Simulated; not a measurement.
## GaN (F-43m): optical mode 1 T2, doublet against strain, fitted and tested on a withheld row

System: GaN (F-43m), 1 N and 1 Ga in the cell. From the study “GaN (F-43m): modes against biaxial strain in the (111) plane”.

Method: DFT PBE, scalar-relativistic, plane waves, PAW; PAW set soft_1. Settings shared by all rows: cutoff 420 eV. With the field response the log warns that the k mesh is coarse for the force constants too, so the frequencies are to be taken as unconverged. These are harmonic frequencies at zero temperature: anharmonic shifts, linewidths and thermal expansion are left out. Only the zone centre was solved, so an instability at another wavevector cannot show here.

Without the LO-TO term; optical modes are counted from below at rest and tracked from member to member by their patterns, and modes that stay within 0.3 cm⁻¹ of each other stand once; labels, where given, are those at rest; the edges not held and the atoms are relaxed in each cell.

Results; the value marked ? is withheld:

```
strain (%)  optical mode 1 T2, doublet (cm⁻¹)
        -4                              571.2
        -3                              558.9
        -2                              545.5
        -1                                  ?
         0                              516.0
         1                              500.1
         2                              483.7
         3                              466.8
         4                              449.6
```

What optical mode 1 T2, doublet should the row at strain = -1 % hold? Fit a suitable law to the other rows.

**Law.** A mode that keeps its pattern shifts smoothly with strain, linearly at first; a cubic holds the slope and its change. In symbols, ω = c0 + c1 x + c2 x² + c3 x³, x in %, with optical mode 1 T2, doublet in cm⁻¹.

**Fit.** Least squares on 8 rows gives c0 = 515.991, c1 = -15.54, c2 = -0.34927 and c3 = 0.021248.

| strain (%) | computed | fit | computed − fit |
| --- | --- | --- | --- |
| -4 | 571.2 | 571.20 | 0.00 |
| -3 | 558.9 | 558.89 | 0.01 |
| -2 | 545.5 | 545.50 | 0.00 |
| 0 | 516.0 | 515.99 | 0.01 |
| 1 | 500.1 | 500.12 | -0.02 |
| 2 | 483.7 | 483.68 | 0.02 |
| 3 | 466.8 | 466.80 | 0.00 |
| 4 | 449.6 | 449.60 | 0.00 |

At zero strain the mode shifts by -15.5 cm⁻¹, or -3.01 %, for each percent of strain.

**Prediction.** At strain = -1 % the law predicts 531.16 cm⁻¹. The computed value is 531.1 cm⁻¹, within one unit of its last digit of the prediction. The row lies between fitted rows, so this is an interpolation. The miss is of the size of the rounding of the printed values.

Measured cost of this study's runs, whether or not they are used above (PBE, GaN, 2 atoms, cutoff 420 eV), all on 4 threads of Arm Neoverse V2, shared host:

| run | k-mesh | runs | wall time |
| --- | --- | --- | --- |
| cell relaxation | 10×10×10 | 1 | 3.2 s |
| cell relaxation | 16×16×16 | 9 | 2.5 to 20 s each |
| DFPT phonons | 16×16×16 | 9 | 37 to 52 s each |

[Logs are printed without paths, hosts, clocks, repeated set-up lines and the standing remarks that a program may print on its own settings, such as how far it seeks lower states.]

[Hosts, paths, dates, database ids (printed as entryN), source tags and the programs' standing remarks are cut or masked in the printed files.]
